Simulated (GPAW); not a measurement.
**Te2Mo: changed settings of a GW run in GPAW**

Aim: change inputs of a GW run on Te2Mo and see what moves.

Calculated with GPAW 26.7.0; PBE and many-body steps on it, plane waves.

## 1. The structure

The cell holds 3 atoms: 2 Te and 1 Mo. Its edges and angles: a = 3.518 Å, b = 3.518 Å, c = 14.600 Å, α = 90.0°, β = 90.0°, γ = 120.0°. It derives from Te2Mo. Vacuum lies along c.

Coordinates:

```xyz
3
Lattice="3.5182 0.0000 0.0000 -1.7591 3.0469 0.0000 0.0000 0.0000 14.6000" Properties=species:S:1:pos:R:3
Te    0.0000    2.0312    5.4974
Te    0.0000    2.0312    9.1026
Mo    1.7591    1.0156    7.3000
```

 Spin-orbit coupling is left out unless a step names it.

## 2. Base

This step: GPAW 26.7.0; G0W0 on PBE, plane waves, PAW.

G0W0 replaces the xc potential by the self-energy, built once from these orbitals. Only a window of levels is corrected, while the sums run over the empty bands that the input names.

Contents of run.py:

```python
import json
import numpy as np
from gpaw.mpi import world
from gpaw.response.g0w0 import G0W0

gw = G0W0('full.gpw',
    filename='gw',
    kpts=[0, 9],
    bands=(11, 15),
    ecut=24,
    nbands=41,
    truncation='2D',
    integrate_gamma='sphere',
    q0_correction=True,
    frequencies={'type': 'nonlinear', 'domega0': 0.15, 'omega2': 15.0},
    eta=0.1,
    nblocksmax=True)
gw.calculate()
res = {mode: {k: v for k, v in r.items() if k != 'sigma_eskwn'}
       for mode, r in gw.all_results.items()}

if world.rank == 0:
    with open('result.json', 'w') as f:
        json.dump(res, f, default=lambda x: x.tolist())
```

Launch:

```console
mpirun -n 4 gpaw python run.py
```

Numbers of over 12 decimals in the logs are rounded to 6 here.

The log of the run:

```text
Using integrator: PointIntegrator
NonLinearFrequencyDescriptor(from 0.000 to 79.704 eV, 167 points)
Nonperiodic BCs:  [False False  True]
Using integrator: PointIntegrator
NonLinearFrequencyDescriptor(from 0.000 to 79.704 eV, 167 points)
Nonperiodic BCs:  [False False  True]
Applying analytical 2D correction to W:
    Evaluating Gamma point contribution to W on a 13x13x1 grid
  ___  _ _ _
 |   || | | |
 | | || | | |
 |__ ||_____|
 |___|

BZ k-points: Symmetries present (total): 12

  [... matrices ...]
144 k-points: 12 x 12 x 1 Monkhorst-Pack grid + [1/24,1/24,0.000000]
19 k-points in the irreducible part of the Brillouin zone
       k-points in crystal coordinates                weights
   0:    -0.00000000   -0.00000000    0.00000000          1/144
   1:     0.08333333   -0.00000000    0.00000000          6/144
   2:     0.16666667   -0.08333333    0.00000000          6/144
   3:     0.16666667   -0.00000000    0.00000000          6/144
   4:     0.25000000   -0.08333333    0.00000000         12/144
   5:     0.25000000   -0.00000000    0.00000000          6/144
   6:     0.33333333   -0.16666667    0.00000000          6/144
   7:     0.33333333   -0.08333333    0.00000000         12/144
   8:     0.33333333   -0.00000000    0.00000000          6/144
   9:     0.33333333    0.33333333    0.00000000          2/144
          ...
  18:     0.50000000    0.50000000    0.00000000          3/144

Distributing spins, k-points and bands (1 x 2 x 4) over 1 process
Number of blocks: 4

Quasi particle states:
k-points (IBZ indices): [0, 9]
Band range: (11, 15)
  [... matrices ...]
Computational parameters:
Plane wave cut-off: 24 eV
Number of bands: 41
Coulomb cutoff: 2D
Broadening: 0.1 eV

fxc modes: GW
Kernel: RPA
Using full-frequency real axis integration
Summing all q:

Calculating screened Coulomb potential
2D Coulomb truncation
NonLinearFrequencyDescriptor(from 0.000 to 79.704 eV, 167 points)
Removing empty qpoint cache files...

Calculating chi0 body with:
    Ground state adapter containing:
    Number of spins: 1
    Number of kpoints: 144
    Number of irreducible kpoints: 19
    Number of completely occupied states: 13
    Number of partially occupied states: 13
    Occupied states memory: 4.62744140625 M / cpu

    Linear response parametrization:
    q_c: [-2.0816681711721685e-17, -2.0816681711721685e-17, 0.0]
    Number of frequency points: 167
    Planewave cutoff: 24.0
    Number of bands: 41
    Number of planewaves: 53
    Broadening (eta): 0.1
    comm.size: 4
    kncomm.size: 1
    blockcomm.size: 4

    Memory estimate of potentially large arrays:
        chi0_wGG: 1.789486 M / cpu
Integrating chi0 body.

Symmetries of q_c:
    Direct symmetries (Uq -> q): 12
    Indirect symmetries (TUq -> q): 12
In total 24 allowed symmetries.

  [... matrices ...]
19 groups of equivalent kpoints. 86.805556% reduction.

Integral kind: spectral function
Integrating chi0 head and wings.

Symmetries of q_c:
    Direct symmetries (Uq -> q): 12
    Indirect symmetries (TUq -> q): 12
In total 24 allowed symmetries.

  [... matrices ...]
19 groups of equivalent kpoints. 86.805556% reduction.

Integral kind: spectral function wings

Calculating chi0 body with:
    Ground state adapter containing:
    Number of spins: 1
    Number of kpoints: 144
    Number of irreducible kpoints: 19
    Number of completely occupied states: 13
    Number of partially occupied states: 13
[... the further q-points ...]

Results:
f:      Occupation numbers
eps:     KS-eigenvalues [eV]
vxc:     KS vxc [eV]
exx:     Exact exchange [eV]
sigma:   Self-energies [eV]
dsigma:  Self-energy derivatives
Z:       Renormalization factors
qp:      QP-energies [eV]

k-point 0 (0): (-0.000, -0.000, 0.000)                GW
band       f     eps     vxc     exx   sigma  dsigma       Z      qp
                                                                   GW
  11   1.000   0.426 -18.822 -19.672   2.086  -0.388   0.720   1.316
  12   1.000   0.766 -16.952 -17.792   1.815  -0.403   0.713   1.460
  13   0.000   4.444 -16.804 -12.510  -2.262  -0.399   0.715   5.896
  14   0.000   4.444 -16.804 -12.510  -2.262  -0.399   0.715   5.896

k-point 1 (9): (0.333, 0.333, 0.000)                GW
band       f     eps     vxc     exx   sigma  dsigma       Z      qp
                                                                   GW
  11   1.000  -0.455 -16.173 -18.307   2.797  -0.428   0.700   0.009
  12   1.000   1.274 -18.084 -18.176   1.324  -0.400   0.714   2.154
  13   0.000   2.406 -19.676 -15.432  -2.007  -0.405   0.712   3.997
  14   0.000   3.150 -17.187 -12.866  -2.346  -0.384   0.723   4.578
```

The job ended after 2.4 min (4 MPI ranks of Arm Neoverse V1, shared host; peak memory 2.5 GiB).

This step gave:

| Quantity | Value |
| --- | --- |
| G0W0 gap on the points computed | 1.843 eV |
| least direct G0W0 gap on the computed points | 1.843 eV |
| Z at the valence top | 0.7142 |
| Z at the conduction bottom | 0.7117 |
| starting gap on the mesh | 1.131 eV |
| k of the valence top | 0.3333, 0.3333, 0 |
| k of the conduction bottom | 0.3333, 0.3333, 0 |

The gap on the mesh goes from 1.13 eV to 1.84 eV, a correction of +0.71 eV.

## 3. Point outside the list

run.py: that of step 2 with these lines changed.

```diff
@@ -7,6 +7,6 @@
     filename='gw',
-    kpts=[0, 9],
+    kpts=[24],
     bands=(11, 15),
-    ecut=24,
-    nbands=41,
+    ecut=32,
+    nbands=64,
     truncation='2D',
```

Launch:

```console
mpirun -n 4 gpaw python run.py
```

The log of the run:

```text
Using integrator: PointIntegrator
NonLinearFrequencyDescriptor(from 0.000 to 87.934 eV, 172 points)
Nonperiodic BCs:  [False False  True]
Using integrator: PointIntegrator
NonLinearFrequencyDescriptor(from 0.000 to 87.934 eV, 172 points)
Nonperiodic BCs:  [False False  True]
Applying analytical 2D correction to W:
    Evaluating Gamma point contribution to W on a 13x13x1 grid
  ___  _ _ _
 |   || | | |
 | | || | | |
 |__ ||_____|
 |___|

--- the script ended with ---
IndexError: index 24 is out of bounds for axis 0 with size 19
```

Run time: 13 s. Hardware: 4 MPI ranks; peak memory 0.89 GiB.

The run stopped with an error after 13 s.

The program's words: IndexError: index 24 is out of bounds for axis 0 with size 19

The fault put into this input: point outside the list.

## 4. The runs together

Times are wall times on 4 MPI ranks of Arm Neoverse V1, shared host, good to a factor of about two.

```
 run     mesh  bands  screening cutoff (eV)  DFT gap (eV)  gap on the mesh (eV)  direct (eV)     time
base  12×12×1     41                     24         1.131                 1.843        1.843  2.4 min
```

## 5. Summary of results

| Property | Result |
| --- | --- |
| base | 1.843 eV |
| known limits | not at the basis limit; no spin-orbit coupling |

Bands and cutoff are finite, so the gap is not at the basis limit. The miss can reach some tenths of an eV and take either sign; the mesh is an error of its own. These stock PAW sets were not made for GW; the filled d or f shell of Te lies in the frozen core, which bears on start and correction. In the G0W0 run levels were corrected at 2 k points alone, so a gap called «on the mesh» is the least over those, and an edge elsewhere would be missed. Mesh or cutoff lie under what a gap needs, so these runs test behaviour and cost; their gaps are not to be quoted. The many-body steps are scalar-relativistic: spin-orbit coupling is not in them.

[Paths, hosts, dates, memory and timing lines, banners, echoed tables and standing remarks are left out of the program output.]

[Logs are printed without paths, hosts, clocks, repeated set-up lines and the standing remarks that a program may print on its own settings, such as how far it seeks lower states.]

[Runs of the session that timed out or met a known fault of the program may be left out.]

[Hosts, paths, dates, database ids (printed as entryN), source tags and the programs' standing remarks are cut or masked in the printed files.]
